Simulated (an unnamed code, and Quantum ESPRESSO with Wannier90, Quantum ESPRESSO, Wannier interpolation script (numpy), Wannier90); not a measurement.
**Do two codes agree on the Hall response of Re?**

The same cell of Re goes through two programs. Which numbers are robust?

Method: PBE, plane waves, spinors with spin–orbit coupling; Wannier interpolation, in the unnamed code, and Quantum ESPRESSO with Wannier90.

## 1. Starting point

Symmetry: P6_3/mmc, No. 194, hexagonal system. Conventional cell: a = 2.761 Å, b = 2.761 Å, c = 4.458 Å, α = 90.00°, β = 90.00°, γ = 120.00°. Re has 12 Re at 2.74 to 2.76 Å nearest.

The cell is taken from the Crystallography Open Database. 

## 2. Self-consistent run, the unnamed code

Without spin–orbit coupling the spin Hall conductivity of a non-magnetic crystal vanishes, so the run uses two-component states. It also sets the energy scale for the windows of the Wannier step. A path through the zone is solved too, as a test for the model.

File input.yaml:

```yaml
crystal:
  lattice:
    - [2.7608, 0.0, 0.0]
    - [-1.3804, 2.3909229348, 0.0]
    - [0.0, 0.0, 4.4582]
  atoms:
    - { symbol: Re, position: [0.3333333333, 0.6666666667, 0.25] }
    - { symbol: Re, position: [0.6666666667, 0.3333333333, 0.75] }
kpoints:
  mp_grid: { grid: [9, 9, 5] }
  band_path:
    path:
      - [0.0, 0.0, 0.0]
      - [0.5, 0.0, 0.0]
      - [0.3333333333, 0.3333333333, 0.0]
      - [0.0, 0.0, 0.0]
      - [0.0, 0.0, 0.5]
      - [0.5, 0.0, 0.5]
    npoints: 15
scf:
  occupations: { method: fermi_dirac, width: 0.05 }
  n_extra_bands: 24
  max_iter: 120
hamiltonian:
  xc: pbe
magnetization:
  noncollinear: true
  spin_orbit: true
output:
  write_bands: true
  eigenvalues: true
checkpoint:
  write: ck
```

Run with:

```bash
dft run input.yaml --threads 2 --pin off --max-ram 6144MiB --backend cpu --events-out ev --progress --plain --runs-dir out
```

Numbers of over 12 decimals in the logs are rounded to 6 here.

The program printed:

```text
scf.n_extra_bands = 24 over 30 filled bands (N_el = 30.0): the run solves 54 bands
Engine: dft, aarch64-unknown-linux-gnu
Pseudopotentials: kind: paw_fr
Pseudopotential: Re, paw_fr, valence charge 15, recommended cutoff 420 eV (normal), Re.paw#standard-fr
Functional definition: PBE
  parameter kappa = 0.804
  parameter beta = 0.066725
  exchange = pbe_x(kappa = kappa, mu = beta*pi^2/3)
[...]
k-point 0: bands = [... 26 lower, 22.8303, 22.8303, 23.6398, 23.6398, 24.1459, 24.1459, 24.5111, 24.5111, ... 20 higher]
  k-point 1: bands = [... 26 lower, 22.6199, 22.6199, 23.1979, 23.1979, 23.4996, 23.4996, 24.7744, 24.7744, ... 20 higher]
  k-point 2: bands = [... 26 lower, 22.1901, 22.1901, 22.4986, 22.4986, 22.8118, 22.8118, 25.9627, 25.9627, ... 20 higher]
  k-point 35: bands = [... 26 lower, 21.8395, 21.8395, 23.8000, 23.8000, 24.6923, 24.6923, 27.3633, 27.3633, ... 20 higher]
[key lines of the parts left out:]
SCF converged after 6 iterations
Magnetization: |M| = 0.0000 μB,  M = (+0.0000, +0.0000, +0.0000) μB
Free energy (F): -21789.986141 eV
Fermi energy:    23.982468 eV
```

It took 12 s on 2 threads of Arm Neoverse V1, shared host; peak memory 0.39 GiB.

Read from the output:

```
Fermi energy : 23.98 eV
```

The run, held to time reversal, converged; its Fermi energy lies at 23.98 eV on this program's zero.

## 3. Wannier functions

The dense sums are done on a tight-binding model made from this coarse mesh. The frozen window covers the Fermi energy, where the model has to be best; the outer window reaches high to give the trial orbitals states to project on.

Trial orbitals: Re 6s, Re 6p and Re 5d (36 spinor functions). The windows are counted from the Fermi energy of the run before: outer to 41.4 eV above it, frozen to 3.0 eV.

input.yaml, the sections that differ from step 2:

```yaml
kpoints:
  mp_grid: { grid: [9, 9, 5] }
checkpoint:
  read: ck
output:
  wannier:
    kmesh: [6, 6, 3]
    projections:
      - { species: Re, l: s, shell: 6 }
      - { species: Re, l: p, shell: 6 }
      - { species: Re, l: d, shell: 5 }
    seedname: w
    disentanglement:
      window: [14.0, 65.42]
      frozen_window: [14.0, 26.98]
      conv_tol: 1.0e-07
      mix: 1.0
    minimise: true
    conv_tol: 1.0e-05
    max_iter: 1500
    write_tb: true
# crystal, scf, hamiltonian, magnetization: as in step 2
```

The program printed:

```text
Re: the file doesn't list 6p, so it is added from the neutral free atom; the dataset's partial waves leave at most 3.3e-3 of an orbital's norm unspanned inside its sphere
[...]
Crystal: 2 atoms, lattice volume = 29.428 Å³
Basis set: ecut = 420 eV, 573 PW (Γ)
Bands: 54, of which v1, the nominal top of the filled ones, is band 30 counted from 1 (29 counted from 0)
[...]
WARN: <dir> 52 periodic images of 52 elements of H(R) lie 4.88e-4 to 1.95e-3 Å beyond their element's nearest image, near the 9.77e-4 Å window within which an element is shared among its images; whether they share it moves the interpolated H(k) by 9.2e-3 eV (Frobenius norm, root mean square over the Brillouin zone); at the model's own mesh points H(k) does not change
[key lines of the parts left out:]
SCF converged after 2 iterations
Magnetization: |M| = 0.0000 μB,  M = (+0.0000, +0.0000, +0.0000) μB
Free energy (F): -21789.986141 eV
Fermi energy:    23.982474 eV
```

Run time: 53 s. Hardware: 2 threads; peak memory 0.59 GiB.

Numbers from this step:

- gauge-invariant spread: 33.03 Å²
- total spread: 42.77 Å²
- line searches of the spread: 113
- subspace iterations: 692
- mean miss of frozen states between mesh points: 0.004637 eV

## 4. Sums over the zone

Now the model is summed over the zone. Several meshes show the convergence; the finer ones use the symmetry of the state to skip equivalent points.

A script picks the subspace from the projections, lowers the spread by a short descent, and takes spin and orbital operators from the orthonormalised projections. Pairs of states closer than 0.02 eV are damped in the spin and orbital sums (the key broadening serves the optics alone). Meshes are rounded to multiples of the Wannier mesh, and the results are averaged over the point group, which imposes its zeros and equalities. The tops of the windows are set anew from the energies on the Wannier mesh. The key l_leaves_out drops the listed p shells from the orbital operator. 

File berry.in:

```
seed = w
model = projections
fermi_energy = 23.98247
temperature = 100
threads = 2
electrons = 14
meshes = 24 24 12  54 54 27  78 78 39
reduce_mesh = true
outer_window = 14.0 64.48
frozen_window = 14.0 26.98
subspace_iterations = 15
spread_steps = 150
start = atomic
l_leaves_out = 3 4  # p shells of the metals
broadening = 0.2
bands_file = bands.tsv
path = 0 0 0  0.5 0 0  0.33333333 0.33333333 0  0 0 0  0 0 0.5  0.5 0 0.5
check_window = 1.5
```

Run with:

```bash
python berry.py berry.in
```

The program printed:

```text
Wannier interpolation of Berry-phase quantities

 bands 84, functions 36, k-points 108 (6 6 3), neighbours 8
 states in the outer window: 62 to 66; frozen: 14 to 20
 subspace: Omega_I = 33.4075 A^2 after 15 iterations; least singular value of the projections 5.86e-02; spread descent 150 steps; share on the trial orbitals 0.9887
 total spread 43.4738 A^2
   n      centre (A)                     spread (A^2)
   1   -0.1906    2.0786    1.0087     1.1959
   2    0.1902    2.0794    1.0095     1.1985
   3    1.5728    0.3124    3.2329     1.1965
   4    1.1891    0.3029    3.2307     1.1971
   5   -0.0299    1.9126    1.6828     1.2709
   6    0.0234    1.9148    1.6828     1.2700
[...]
sums are averaged over 48 operations of the point group (24 with time reversal)
 Fermi level of the model for 14 electrons at 100 K: 24.0214 eV (+39 meV from the typed one)

 bands on the path within 1.5 eV of the Fermi level: miss against the run's own, r.m.s. 19.2 meV, largest 108 meV (959 levels)
 model ready after 37 s

 anomalous Hall conductivity at the Fermi level (S/cm)
   mesh            T = 0: yz          zx          xy    |  T: yz          zx          xy       seconds   points summed
   24   24   12          0.0         0.0         0.0  |         0.0         0.0         0.0      10.0      6912
   54   54   27          0.0         0.0         0.0  |         0.0         0.0         0.0       9.5      6480
   78   78   39          0.0         0.0         0.0  |         0.0         0.0         0.0      23.1     15876
 mesh 24 24 12: spin Hall z:xy x:yz y:zx    -262.0    -468.8    -574.3; orbital    4037.5    5028.7    4429.1; Nernst   0.000   0.000   0.000
 mesh 54 54 27: spin Hall z:xy x:yz y:zx    -191.2    -541.7    -536.5; orbital    4063.0    4923.1    4390.4; Nernst   0.000   0.000   0.000
 mesh 78 78 39: spin Hall z:xy x:yz y:zx    -218.0    -631.4    -513.1; orbital    4046.5    4952.6    4399.9; Nernst   0.000   0.000   0.000
 largest part removed by the averaging on the shifted mesh 24 24 12 (noise of model and mesh): ahc 53, shc 57, ohc 171

 at the Fermi level, T = 100 K: states below 13.999, density of states 1.357 /eV a cell
[...]
plasma energies xx yy zz (eV):    6.219    6.219    6.974
[...]
spin Hall conductivity ((hbar/e) S/cm); rows current, columns field
   x         0.0        0.0        0.0
             0.0        0.0     -631.4
             0.0      513.1        0.0
   y         0.0        0.0      631.4
             0.0        0.0        0.0
          -513.1        0.0        0.0
   z         0.0     -218.0        0.0
           218.0        0.0        0.0
             0.0        0.0        0.0
 orbital (atom-centred) Hall conductivity ((hbar/e) S/cm); rows current, columns field
   x         0.0        0.0        0.0
             0.0        0.0     4952.6
             0.0    -4399.9        0.0
   y         0.0        0.0    -4952.6
             0.0        0.0        0.0
          4399.9        0.0        0.0
   z         0.0     4046.5        0.0
         -4046.5        0.0        0.0
             0.0        0.0        0.0
[...]
done after 79 s
```

The job ended after 80 s (2 threads; peak memory 0.51 GiB; 2.1 min of CPU time).

Counting electrons on the dense mesh moves the Fermi energy by +39 meV from the typed one; the mesh and smearing of the self-consistent run and the miss of the model all enter. All sums of the script use the moved value.

The model follows the run's bands within 1.5 eV of the Fermi energy to 19 meV r.m.s. and 108 meV at worst, inside the 50 and 400 meV that were set as limits.

On the meshes from coarse to fine the spin Hall component z:xy at 100 K reads -262, -191 and -218 (hbar/e) S/cm. The last step changes it by about 12 %, so the sum is not converged.

T = 100 K, mesh [78, 78, 39]. The spin Hall conductivity by shift of the Fermi energy, zero at the neutral filling; values in (hbar/e) S/cm:

```csv
shift of the Fermi energy (eV),z:xy,x:yz,y:zx
-1.50,-1133,-1638,-1754
-1.35,-1341,-1557,-1626
-1.20,-1085,-1249,-1293
-1.05,-1057,-1058,-818
-0.95,-1145,-859,-880
-0.80,-1030,-958,-1195
-0.65,-685,-858,-1008
-0.50,-441,-647,-884
-0.35,-307,-445,-841
-0.20,-88.4,-677,-574
-0.05,-158,-654,-553
0.00,-218,-631,-513
0.05,-252,-476,-469
0.20,-227,-136,-321
0.35,-246,-240,-362
0.50,-289,-383,-397
0.65,-332,-451,-382
0.80,-353,-468,-330
0.95,-347,-482,-319
1.05,-333,-493,-325
1.20,-281,-445,-283
1.35,-206,-387,-238
1.50,-138,-347,-167
```

## 5. The state with spin–orbit coupling, Quantum ESPRESSO

The second program starts from the same cell.

File scf.in:

```
&control
  calculation = 'scf', prefix = 'w', outdir = './tmp', pseudo_dir = './pseudo'
/
&system
  ibrav = 0, nat = 2, ntyp = 1
  ecutwfc = 73
  occupations = 'smearing', smearing = 'fd', degauss = 0.003675
  nbnd = 55
  noncolin = .true., lspinorb = .true.
/
&electrons
  conv_thr = 1e-09, mixing_beta = 0.4, mixing_mode = 'plain', electron_maxstep = 100
/
CELL_PARAMETERS angstrom
 2.76080000 0.00000000 0.00000000
 -1.38040000 2.39092293 0.00000000
 0.00000000 0.00000000 4.45820000
ATOMIC_SPECIES
 Re 1.0 Re.upf
ATOMIC_POSITIONS crystal
 Re 0.33333333 0.66666667 0.25000000
 Re 0.66666667 0.33333333 0.75000000
K_POINTS automatic
 6 6 4 0 0 0
```

Run with:

```bash
OMP_NUM_THREADS=1 mpirun -n 2 pw.x -nk 2 -in scf.in > scf.out
```

The program printed:

```text
[excerpt: banner, timings and solver notes left out]
Program PWSCF v.7.5 starts
     bravais-lattice index     =            0
     lattice parameter (alat)  =       5.2172  a.u.
     unit-cell volume          =     198.5897 (a.u.)^3
     number of atoms/cell      =            2
     number of atomic types    =            1
     number of electrons       =        30.00
     number of Kohn-Sham states=           55
[...]
Called by electrons:
     Called by c_bands:
     Called by *egterg:
     Called by h_psi:
     General routines
     Parallel routines
=------------------------------------------------------------------------------=
   JOB DONE.
=------------------------------------------------------------------------------=
=------------------------------------------------------------------------------=
   JOB DONE.
=------------------------------------------------------------------------------=
[key lines of the parts left out:]
!    total energy              =    -347.83775230 Ry
the Fermi energy is    24.2141 ev
convergence has been achieved in   8 iterations
```

Read from the output:

```yaml
fermi_energy: 24.21 eV
```

The run, held to time reversal, converged; its Fermi energy lies at 24.21 eV on this program's zero.

## 6. Non-self-consistent run

This interface needs every point of a uniform mesh, without symmetry, and many empty states for the outer window.

File nscf.in:

```
&control
  calculation = 'nscf', prefix = 'w', outdir = './tmp', pseudo_dir = './pseudo', verbosity = 'low'
/
&system
  ibrav = 0, nat = 2, ntyp = 1
  ecutwfc = 73
  occupations = 'smearing', smearing = 'fd', degauss = 0.003675
  nbnd = 90
  noncolin = .true., lspinorb = .true.
  nosym = .true., noinv = .true.
/
&electrons
  conv_thr = 1e-09, mixing_beta = 0.4, mixing_mode = 'plain', electron_maxstep = 100, diago_full_acc = .true.
/
CELL_PARAMETERS angstrom
 2.76080000 0.00000000 0.00000000
 -1.38040000 2.39092293 0.00000000
 0.00000000 0.00000000 4.45820000
ATOMIC_SPECIES
 Re 1.0 Re.upf
ATOMIC_POSITIONS crystal
 Re 0.33333333 0.66666667 0.25000000
 Re 0.66666667 0.33333333 0.75000000
K_POINTS crystal
108
 0.0000000000 0.0000000000 0.0000000000 0.00925926
 0.0000000000 0.0000000000 0.3333333333 0.00925926
 0.0000000000 0.0000000000 0.6666666667 0.00925926
 ... (the rest of the uniform mesh)
```

Run with:

```bash
OMP_NUM_THREADS=1 mpirun -n 2 pw.x -nk 2 -in nscf.in > nscf.out
```

The program printed:

```text
[excerpt: banner, timings and solver notes left out]
[banner, memory and clock lines left out]
     bravais-lattice index     =            0
     lattice parameter (alat)  =       5.2172  a.u.
     unit-cell volume          =     198.5897 (a.u.)^3
     number of atoms/cell      =            2
     number of atomic types    =            1
     number of electrons       =        30.00
     number of Kohn-Sham states=           90
     kinetic-energy cutoff     =      73.0000  Ry
     charge density cutoff     =     292.0000  Ry
[...]
Dense  grid:    16659 G-vectors     FFT dimensions: (  30,  30,  45)
     The potential is recalculated from file :
     ./tmp/w.save/charge-density
     Starting wfcs are   40 randomized atomic wfcs +   50 random wfcs
     Band Structure Calculation
     End of band structure calculation
     Number of k-points >= 100: set verbosity='high' to print the bands.
     the Fermi energy is    24.0324 ev
     (compare with:    24.2141 eV, computed in scf)
     XML data file, pseudopotentials, collected wavefunctions
```

## 7. Overlaps, projections and spin matrices

Overlaps between neighbouring points give spreads and the position operator; the spin matrices serve the spin current.

File pw2wan.in:

```
&inputpp
  outdir = './tmp', prefix = 'w', seedname = 'w'
  write_mmn = .true., write_amn = .true., write_spn = .true., spn_formatted = .true.
/
```

Run with:

```bash
OMP_NUM_THREADS=1 mpirun -n 2 pw2wannier90.x -in pw2wan.in > pw2wannier90.out
```

The program printed:

```text
[excerpt: banner, timings and solver notes left out]
[banner, memory and clock lines left out]
     Reading nscf_save data
     ./tmp/w.save/
     IMPORTANT: XC functional enforced from input :
     Exchange-correlation= PBE
                           (   1   4   3   4   0   0   0)
     Any further DFT definition will be discarded
     Please, verify this is what you really want
     Reading collected, re-writing distributed wavefunctions
      Spin CASE ( non-collinear )
  Wannier mode is: standalone
  -----------------
  *** Reading nnkp
  -----------------
[...]
-0.000005    0.577353    0.403705  1  1  1    1.000000
[... cut ...]
  *** Compute  A projections
  Number of local k points =      108
  AMN calculated
  ---------------
  *** Compute  M
  ---------------
  Number of local k points =      108
  MMN calculated
  ------------------
  *** Compute  Spin
  ------------------
  Number of local k points =      108
  SPIN calculated
  *** Orbital terms are not computed
  *** SHC terms are not computed
  ----------------
  *** Write bands
  ----------------
  *** Plot info is not printed
  *** Parity info is not printed
  ------------
  *** Stop pp
  ------------
     Internal routines:
     Internal routines:
```

## 8. Wannier90

The subspace is chosen for smoothness across the zone with the frozen states kept; with no localisation steps the functions are the projections of the trial orbitals on that subspace.

File w.win:

```
num_wann = 36
num_bands = 74
exclude_bands = 1-16
dis_win_max = 67.48
dis_froz_max = 27.21
dis_num_iter = 40
dis_conv_tol = 1e-7
dis_mix_ratio = 0.8
num_iter = 0
conv_tol = 1e-6
conv_window = 4
num_print_cycles = 50
guiding_centres = true
spinors = true
spn_formatted = true
write_u_matrices = true
begin projections
f=0.333333,0.666667,0.250000:s;p;d
f=0.666667,0.333333,0.750000:s;p;d
end projections
begin unit_cell_cart
ang
 2.76080000 0.00000000 0.00000000
 -1.38040000 2.39092293 0.00000000
 0.00000000 0.00000000 4.45820000
end unit_cell_cart
begin atoms_frac
Re 0.33333333 0.66666667 0.25000000
Re 0.66666667 0.33333333 0.75000000
end atoms_frac
mp_grid = 6 6 3
begin kpoints
 0.0000000000 0.0000000000 0.0000000000
 0.0000000000 0.0000000000 0.3333333333
 0.0000000000 0.0000000000 0.6666666667
 ... (the rest of the uniform mesh)
end kpoints
```

Run with:

```bash
OMP_NUM_THREADS=1 mpirun -n 2 wannier90.x w > wannier90.out
```

The program printed:

```text
[excerpt: banners, tables of k-points and intermediate centres left out]
                                    SYSTEM
                                    ------
                              Lattice Vectors (Ang)
                    a_1     2.760800   0.000000   0.000000
                    a_2    -1.380400   2.390923   0.000000
                    a_3     0.000000   0.000000   4.458200
                   Unit Cell Volume:      29.42795  (Ang^3)
                        Reciprocal-Space Vectors (Ang^-1)
                    b_1     2.275857   1.313967  -0.000000
[...]
 All done: wannier90 exiting
```

Wannier90's subspace iteration was stopped at its cap, which is common practice; the check of the interpolation is the first test of the model.

Numbers from this step:

| Quantity | Value |
| --- | --- |
| gauge-invariant spread | 32.38 Å² |
| diagonal spread | 0.06411 Å² |
| off-diagonal spread | 22.89 Å² |
| total spread | 55.34 Å² |

Interpolated by postw90 (geninterp) along a path through the zone, the model misses the run's bands near the Fermi energy by 22 meV r.m.s. (166 meV at most).

(Continued in part 2 of 2.)

[Logs and program files are shortened in this print: banners, set-up blocks, solver, clock and traceback lines can be left out without a mark of their own.]

[Logs are printed without paths, hosts, clocks, repeated set-up lines and the standing remarks that a program may print on its own settings, such as how far it seeks lower states.]

[Hosts, paths, dates, database ids (printed as entryN), source tags and the programs' standing remarks are cut or masked in the printed files.]

[Where a cell is said to come from a database of computed structures, the database is the Materials Project.]

[Lattice constants of own cells that a recipe calls measured were typed without a cited source.]
